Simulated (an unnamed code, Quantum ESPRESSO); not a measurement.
# MoP (P-6m2): electron–phonon coupling with Quantum ESPRESSO, part 4 of 4

Each step names its level of theory.

So far, highest frequency, solved or plainly interpolated (cm⁻¹): step 4 (phonons and couplings with ph.x: Fermi–Dirac smearing of …) 433. The relaxed cell has a = 3.241, c = 3.194 Å (conventional setting).

## Step 6: Second program, linear response: Fermi–Dirac smearing of 0.1 eV

Level of this step: DFT PBE, scalar-relativistic, plane waves, PseudoDojo norm-conserving pseudopotentials (Quantum ESPRESSO).

ph.x gives each mode's frequency and linewidth; λ of a mode follows from Gaussian double-delta sums over the k mesh, here at four widths.

ph.in reads:

```
phonons and couplings
 &inputph
    prefix='x',
    outdir='./tmp',
    tr2_ph=1.0d-15,
    fildyn='x.dyn',
    fildvscf='dvscf',
    ldisp=.true.,
    nq1=2,
    nq2=2,
    nq3=2,
    electron_phonon='simple',
    el_ph_ngauss=0,
    el_ph_sigma=0.00734986,
    el_ph_nsigma=4,
    alpha_mix(1)=0.5,
    amass(1)=95.95,
    amass(2)=30.9738,
 /
```

On the command line:

```sh
$ OMP_NUM_THREADS=1 mpirun -n 4 ph.x -nk 4 -in ph.in > ph.x.log
```

The log of the run:

```text
[banner, memory and clock lines left out]
Program PHONON v.7.5

     ./tmp/x.save/

     IMPORTANT: XC functional enforced from input :
     Exchange-correlation= PBE
                           (   1   4   3   4   0   0   0)
     Any further DFT definition will be discarded
     Please, verify this is what you really want

     G-vector sticks info

     Reading collected, re-writing distributed wavefunctions in ./tmp/

     Dynamical matrices for ( 2, 2, 2)  uniform grid of q-points
     (   4 q-points):
       N         xq(1)         xq(2)         xq(3)
       1   0.000000000   0.000000000   0.000000000
       2   0.000000000   0.000000000  -0.507357784
       3   0.000000000  -0.577350269   0.000000000
       4   0.000000000  -0.577350269  -0.507357784

     Number and degeneracy of irreps per q-point
       N         xq(1)         xq(2)         xq(3)   N irreps
       1   0.000000000   0.000000000   0.000000000       4
        2   2   1   1
       2   0.000000000   0.000000000  -0.507357784       4
        1   2   1   2
       3   0.000000000  -0.577350269   0.000000000       6
     No degeneracy
       4   0.000000000  -0.577350269  -0.507357784       6
     No degeneracy

     Saving dvscf to file. Distribute only q points, not irreducible representations.

     Calculation of q =    0.0000000   0.0000000   0.0000000

     phonons and couplings

     bravais-lattice index     =            4
     lattice parameter (alat)  =       6.1250  a.u.
     unit-cell volume          =     196.1080 (a.u.)^3
     number of atoms/cell      =            2
     number of atomic types    =            2
     kinetic-energy cut-off    =      80.0000  Ry
     charge density cut-off    =     320.0000  Ry
     convergence threshold     =      1.0E-15
     beta                      =       0.5000
     number of iterations used =            4
     Exchange-correlation= PBE
                           (   1   4   3   4   0   0   0)

     celldm(1)=    6.12496  celldm(2)=    0.00000  celldm(3)=    0.98550
     celldm(4)=    0.00000  celldm(5)=    0.00000  celldm(6)=    0.00000

     crystal axes: (cart. coord. in units of alat)
               a(1) = (  1.0000  0.0000  0.0000 )
               a(2) = ( -0.5000  0.8660  0.0000 )
               a(3) = (  0.0000  0.0000  0.9855 )

     reciprocal axes: (cart. coord. in units 2 pi/alat)
               b(1) = (  1.0000  0.5774 -0.0000 )
               b(2) = (  0.0000  1.1547  0.0000 )
               b(3) = (  0.0000 -0.0000  1.0147 )

     Atoms inside the unit cell:

     Cartesian axes

     site n.  atom      mass           positions (alat units)
        1  Mo     95.9500   tau(    1) = (    0.00000    0.00000    0.00000  )
        2  P      30.9738   tau(    2) = (   -0.00000    0.57735    0.49275  )

     Computing dynamical matrix for
                    q = (   0.0000000   0.0000000   0.0000000 )

     13 Sym.Ops. (with q -> -q+G )

     G cutoff =  304.0858  (  18977 G-vectors)     FFT grid: ( 36, 36, 36)

     number of k points=    50  Fermi-Dirac smearing, width (Ry)=  0.0073

     PseudoPot. # 1 for Mo read from file:
     ./pseudo/Mo.upf
     Pseudo is Norm-conserving + core correction, Zval = 14.0
     Using radial grid of 1640 points,  6 beta functions with:
                l(1) =   0
                l(2) =   0
                l(3) =   1
                l(4) =   1
                l(5) =   2
                l(6) =   2

     PseudoPot. # 2 for P  read from file:
     ./pseudo/P.upf
     Pseudo is Norm-conserving + core correction, Zval =  5.0
     Using radial grid of 1298 points,  6 beta functions with:
                l(1) =   0
                l(2) =   0
                l(3) =   1
                l(4) =   1
                l(5) =   2
                l(6) =   2

     Mode symmetry, D_3h (-62m) point group:

     Atomic displacements:
     There are    4 irreducible representations

     Representation     1      2 modes -  To be done

     Representation     2      2 modes -  To be done

     Representation     3      1 modes -  To be done

     Representation     4      1 modes -  To be done

     Alpha used in Ewald sum =   2.8000

     Representation #   1 modes #   1   2

     Self-consistent Calculation

     Pert. #  1: Fermi energy shift (Ry) =    -2.8912E-19    -1.5673E-38
     Pert. #  2: Fermi energy shift (Ry) =    -2.8912E-19    -6.2693E-38

      thresh= 1.000E-02 alpha_mix =  0.500 |ddv_scf|^2 =  1.820E-07

     Pert. #  1: Fermi energy shift (Ry) =    -2.8912E-19     2.4489E-40
     Pert. #  2: Fermi energy shift (Ry) =    -2.8912E-19     9.7958E-40

      thresh= 4.267E-05 alpha_mix =  0.500 |ddv_scf|^2 =  5.193E-09

     Pert. #  1: Fermi energy shift (Ry) =     5.7824E-19    -1.5306E-41
     Pert. #  2: Fermi energy shift (Ry) =    -7.2280E-19    -6.1224E-41

      thresh= 7.206E-06 alpha_mix =  0.500 |ddv_scf|^2 =  7.424E-10

     Pert. #  1: Fermi energy shift (Ry) =     8.6736E-19    -3.8265E-42
     Pert. #  2: Fermi energy shift (Ry) =     4.3368E-19    -1.5306E-41

      thresh= 2.725E-06 alpha_mix =  0.500 |ddv_scf|^2 =  1.656E-11

     Pert. #  1: Fermi energy shift (Ry) =    -2.8912E-19    -9.5662E-43
     Pert. #  2: Fermi energy shift (Ry) =     2.8912E-19    -3.8265E-42

      thresh= 4.070E-07 alpha_mix =  0.500 |ddv_scf|^2 =  1.659E-13

     Pert. #  1: Fermi energy shift (Ry) =    -8.6736E-19    -4.7831E-43
     Pert. #  2: Fermi energy shift (Ry) =    -2.8912E-19    -1.9132E-42

      thresh= 4.073E-08 alpha_mix =  0.500 |ddv_scf|^2 =  6.200E-15

     Pert. #  1: Fermi energy shift (Ry) =     5.7824E-19    -4.7831E-43
     Pert. #  2: Fermi energy shift (Ry) =    -1.4456E-19    -1.9132E-42

      thresh= 7.874E-09 alpha_mix =  0.500 |ddv_scf|^2 =  4.063E-16

     End of self-consistent calculation

     Convergence has been achieved

     Representation #   2 modes #   3   4

     Self-consistent Calculation

     Pert. #  1: Fermi energy shift (Ry) =     1.1565E-18     0.0000E+00
     Pert. #  2: Fermi energy shift (Ry) =    -2.8912E-19     0.0000E+00

      thresh= 1.000E-02 alpha_mix =  0.500 |ddv_scf|^2 =  8.044E-06

[...]
thresh= 2.836E-04 alpha_mix =  0.500 |ddv_scf|^2 =  4.267E-08

[...]
thresh= 2.066E-05 alpha_mix =  0.500 |ddv_scf|^2 =  4.687E-09

[...]
thresh= 6.846E-06 alpha_mix =  0.500 |ddv_scf|^2 =  1.553E-10

[...]
thresh= 1.246E-06 alpha_mix =  0.500 |ddv_scf|^2 =  3.227E-12

[...]
thresh= 1.796E-07 alpha_mix =  0.500 |ddv_scf|^2 =  5.318E-14

[...]
thresh= 2.306E-08 alpha_mix =  0.500 |ddv_scf|^2 =  4.918E-15

[...]
./pseudo/P.upf
     Pseudo is Norm-conserving + core correction, Zval =  5.0
     Using radial grid of 1298 points,  6 beta functions with:
[...]
atomic species   valence    mass     pseudopotential
     Mo               14.00    95.95000     Mo( 1.00)
     P                 5.00    30.97380     P ( 1.00)

     12 Sym. Ops. (no inversion) found

   Cartesian axes

     site n.     atom                  positions (alat units)
         1        Mo     tau(   1) = (   0.0000000   0.0000000   0.0000000  )
         2        P      tau(   2) = (  -0.0000000   0.5773503   0.4927489  )

     number of k points=   210  Fermi-Dirac smearing, width (Ry)=  0.0073

     Number of k-points >= 100: set verbosity='high' to print them.

     Dense  grid:    18977 G-vectors     FFT dimensions: (  36,  36,  36)

     The potential is recalculated from file :
     ./tmp/_ph0/x.q_4/x.save/charge-density

     Starting wfcs are   14 atomic +    5 random wfcs

     Band Structure Calculation
     Davidson diagonalization with overlap

     ethr =  5.26E-11,  avg # of iterations = 18.9

     End of band structure calculation

     Number of k-points >= 100: set verbosity='high' to print the bands.

     the Fermi energy is    17.1801 ev

     Writing config to output data dir ./tmp/_ph0/x.q_4/x.save/ :
     XML data file

     phonons and couplings

     bravais-lattice index     =            4
     lattice parameter (alat)  =       6.1250  a.u.
     unit-cell volume          =     196.1080 (a.u.)^3
     number of atoms/cell      =            2
     number of atomic types    =            2
     kinetic-energy cut-off    =      80.0000  Ry
     charge density cut-off    =     320.0000  Ry
     convergence threshold     =      1.0E-15
     beta                      =       0.5000
     number of iterations used =            4
     Exchange-correlation= PBE
                           (   1   4   3   4   0   0   0)

     celldm(1)=    6.12496  celldm(2)=    0.00000  celldm(3)=    0.98550
     celldm(4)=    0.00000  celldm(5)=    0.00000  celldm(6)=    0.00000

     crystal axes: (cart. coord. in units of alat)
               a(1) = (  1.0000  0.0000  0.0000 )
               a(2) = ( -0.5000  0.8660  0.0000 )
               a(3) = (  0.0000  0.0000  0.9855 )

     reciprocal axes: (cart. coord. in units 2 pi/alat)
               b(1) = (  1.0000  0.5774 -0.0000 )
               b(2) = (  0.0000  1.1547  0.0000 )
               b(3) = (  0.0000 -0.0000  1.0147 )

     Atoms inside the unit cell:

     Cartesian axes

     site n.  atom      mass           positions (alat units)
        1  Mo     95.9500   tau(    1) = (    0.00000    0.00000    0.00000  )
        2  P      30.9738   tau(    2) = (   -0.00000    0.57735    0.49275  )

     Computing dynamical matrix for
                    q = (   0.0000000  -0.5773503  -0.5073578 )

      5 Sym.Ops. (with q -> -q+G )

     G cutoff =  304.0858  (  18977 G-vectors)     FFT grid: ( 36, 36, 36)

     number of k points=   210  Fermi-Dirac smearing, width (Ry)=  0.0073

     PseudoPot. # 1 for Mo read from file:
     ./pseudo/Mo.upf
     Pseudo is Norm-conserving + core correction, Zval = 14.0
     Using radial grid of 1640 points,  6 beta functions with:
[...]
l(5) =   2
                l(6) =   2

     PseudoPot. # 2 for P  read from file:
     ./pseudo/P.upf
     Pseudo is Norm-conserving + core correction, Zval =  5.0
     Using radial grid of 1298 points,  6 beta functions with:
                l(1) =   0
                l(2) =   0
                l(3) =   1
                l(4) =   1
                l(5) =   2
                l(6) =   2

     Mode symmetry, C_2v (mm2)  point group:

     Atomic displacements:
     There are    6 irreducible representations

     Representation     1      1 modes -  To be done

     Representation     2      1 modes -  To be done

     Representation     3      1 modes -  To be done

     Representation     4      1 modes -  To be done

     Representation     5      1 modes -  To be done

     Representation     6      1 modes -  To be done

     Alpha used in Ewald sum =   2.8000

     Representation #   1 mode #   1

     Self-consistent Calculation

[...]
End of self-consistent calculation

     Convergence has been achieved

     Representation #   2 mode #   2

     Self-consistent Calculation

[...]
End of self-consistent calculation

     Convergence has been achieved

     Representation #   3 mode #   3

     Self-consistent Calculation

[...]
End of self-consistent calculation

     Convergence has been achieved

     Representation #   4 mode #   4

     Self-consistent Calculation

[...]
End of self-consistent calculation

     Convergence has been achieved

     Representation #   5 mode #   5

     Self-consistent Calculation

[...]
End of self-consistent calculation

     Convergence has been achieved

     Representation #   6 mode #   6

     Self-consistent Calculation

[...]
thresh= 3.978E-04 alpha_mix =  0.500 |ddv_scf|^2 =  2.835E-06

      thresh= 1.684E-04 alpha_mix =  0.500 |ddv_scf|^2 =  2.712E-08

      thresh= 1.647E-05 alpha_mix =  0.500 |ddv_scf|^2 =  3.376E-09

      thresh= 5.811E-06 alpha_mix =  0.500 |ddv_scf|^2 =  9.654E-11

      thresh= 9.826E-07 alpha_mix =  0.500 |ddv_scf|^2 =  2.365E-12

      thresh= 1.538E-07 alpha_mix =  0.500 |ddv_scf|^2 =  2.328E-13

      thresh= 4.825E-08 alpha_mix =  0.500 |ddv_scf|^2 =  2.371E-15

      thresh= 4.869E-09 alpha_mix =  0.500 |ddv_scf|^2 =  2.082E-16

     End of self-consistent calculation

     Convergence has been achieved

     Number of q in the star =    3
     List of q in the star:
          1   0.000000000  -0.577350269  -0.507357784
          2   0.500000000   0.288675135   0.507357784
          3  -0.500000000   0.288675135   0.507357784

     Diagonalizing the dynamical matrix

     q = (    0.000000000  -0.577350269  -0.507357784 )

 **************************************************************************
     freq (    1) =       5.325075 [THz] =     177.625399 [cm-1]
     freq (    2) =       6.476736 [THz] =     216.040664 [cm-1]
     freq (    3) =       7.027750 [THz] =     234.420499 [cm-1]
     freq (    4) =      10.161940 [THz] =     338.965839 [cm-1]
     freq (    5) =      11.586704 [THz] =     386.490837 [cm-1]
     freq (    6) =      12.192058 [THz] =     406.683289 [cm-1]
 **************************************************************************

     Mode symmetry, C_2v (mm2)  point group:

     freq (   1-   1) =        177.6  [cm-1]   --> A_1  D_1  S_1
     freq (   2-   2) =        216.0  [cm-1]   --> B_1  D_3  S_3
     freq (   3-   3) =        234.4  [cm-1]   --> B_2  D_4  S_4
     freq (   4-   4) =        339.0  [cm-1]   --> A_2  D_2  S_2
     freq (   5-   5) =        386.5  [cm-1]   --> B_2  D_4  S_4
     freq (   6-   6) =        406.7  [cm-1]   --> A_1  D_1  S_1

     Gaussian Broadening:   0.007 Ry, ngauss=   0
     DOS =  4.145074 states/spin/Ry/Unit Cell at Ef= 17.167346 eV
     double delta at Ef = 40.493102
[...]
Gaussian Broadening:   0.015 Ry, ngauss=   0
     DOS =  4.413141 states/spin/Ry/Unit Cell at Ef= 17.181898 eV
     double delta at Ef = 27.900307
[...]
Gaussian Broadening:   0.022 Ry, ngauss=   0
     DOS =  4.752882 states/spin/Ry/Unit Cell at Ef= 17.178959 eV
     double delta at Ef = 23.495523
[...]
lambda(    5)=  0.0165   gamma=   10.08 GHz
     lambda(    6)=  0.0136   gamma=    9.15 GHz

     Gaussian Broadening:   0.029 Ry, ngauss=   0
     DOS =  5.117633 states/spin/Ry/Unit Cell at Ef= 17.178009 eV
     double delta at Ef = 29.647789
     lambda(    1)=  0.1457   gamma=   20.19 GHz
     lambda(    2)=  0.0268   gamma=    5.50 GHz
     lambda(    3)=  0.0200   gamma=    4.82 GHz
     lambda(    4)=  0.0054   gamma=    2.71 GHz
     lambda(    5)=  0.0115   gamma=    7.53 GHz
     lambda(    6)=  0.0141   gamma=   10.23 GHz
```

This step gave:

```
highest frequency, solved or plainly interpolated : 431.5 cm⁻¹
omega log against width                           : 29.74, 28.98, 28.78, 28.43 meV, at widths 0.1 to 0.4 eV
```

As ph.x prints them, no sum rule imposed; at the zone centre the sum is no linewidth. Double-delta sums:

```tsv
q1	q2	q3	star	mode	omega (meV)	lambda_q, sigma 0.1 eV	lambda_q, sigma 0.2 eV	lambda_q, sigma 0.3 eV	lambda_q, sigma 0.4 eV	half width at sigma 0.2 (meV)
0	0	0	1	1	0.2548	0	0	0	0	0
0	0	0	1	2	0.2548	0	0	0	0	0
0	0	0	1	3	0.2834	0	0	0	0	0
0	0	0	1	4	48.59	0.0866	0.029	0.0159	0.0103	0.06989
0	0	0	1	5	49.6	0.1813	0.1498	0.1033	0.0761	0.3754
0	0	0	1	6	49.6	0.1813	0.1498	0.1033	0.0761	0.3754
0	0	-0.5	1	1	24.11	0.0197	0.0126	0.0072	0.0055	0.007444
0	0	-0.5	1	2	24.11	0.0197	0.0126	0.0072	0.0055	0.007444
0	0	-0.5	1	3	34.14	0.0574	0.0389	0.0382	0.043	0.04624
0	0	-0.5	1	4	36.72	0.0162	0.0104	0.0072	0.0076	0.01427
0	0	-0.5	1	5	36.72	0.0162	0.0104	0.0072	0.0076	0.01427
0	0	-0.5	1	6	53.08	0.4204	0.2685	0.1609	0.1151	0.771
0	-0.5	0	3	1	15.45	0.0047	0.0434	0.0513	0.0547	0.01055
0	-0.5	0	3	2	24.39	0.0117	0.0673	0.0616	0.0657	0.04078
0	-0.5	0	3	3	27.98	0.2093	0.2344	0.1792	0.1507	0.187
0	-0.5	0	3	4	42.67	0.0011	0.0153	0.0214	0.0254	0.02833
0	-0.5	0	3	5	46.31	1.00e-4	0.0081	0.0126	0.0148	0.0177
0	-0.5	0	3	6	53.5	0.0223	0.0377	0.0385	0.0367	0.11
0	-0.5	-0.5	3	1	22.02	0.3771	0.2419	0.1598	0.1457	0.1196
0	-0.5	-0.5	3	2	26.79	0	9.00e-4	0.0116	0.0268	6.20e-4
0	-0.5	-0.5	3	3	29.06	0.0446	0.0287	0.0201	0.02	0.02473
0	-0.5	-0.5	3	4	42.03	0	1.00e-4	0.0021	0.0054	2.48e-4
0	-0.5	-0.5	3	5	47.92	0.0447	0.0285	0.0165	0.0115	0.06671
0	-0.5	-0.5	3	6	50.42	0.0273	0.0177	0.0136	0.0141	0.04595
```

Mean over the q mesh without its centre; few wavevectors enter, so none of the widths can be taken as converged. Coupling constant λ, lambda against Gaussian width:

```tsv
Gaussian width (eV)	coupling constant λ, lambda
0.100	0.397
0.200	0.361
0.300	0.285
0.400	0.271
```

λ runs from 0.397 at 0.1 eV to 0.271 at 0.4 eV.

## Step 7: What came out

- phonon run of the rows without a label of their own: PBE, q 2×2×2, k 8×8×8
- coupling λ by Gaussian sums at 0.2 eV, Quantum ESPRESSO, GBRV, cutoff 612 eV, q 3×3×2, k 12×12×10: 0.433
- coupling λ by Gaussian sums at 0.2 eV, Quantum ESPRESSO, PseudoDojo, cutoff 1088 eV, q 2×2×2, k 8×8×8: 0.361

Under gradient-corrected functionals ph.x can misplace modes where the density is low; no frozen-phonon run checks these frequencies. In the last run that gave them, λ from the Gaussian sums still varies by a factor of 1.5 between widths of 0.1 and 0.4 eV; these sums hold few wavevectors and leave out the zone centre.

[Logs are printed without paths, hosts, clocks, repeated set-up lines and the standing remarks that a program may print on its own settings, such as how far it seeks lower states.]

[Hosts, paths, dates, database ids (printed as entryN), source tags and the programs' standing remarks are cut or masked in the printed files.]
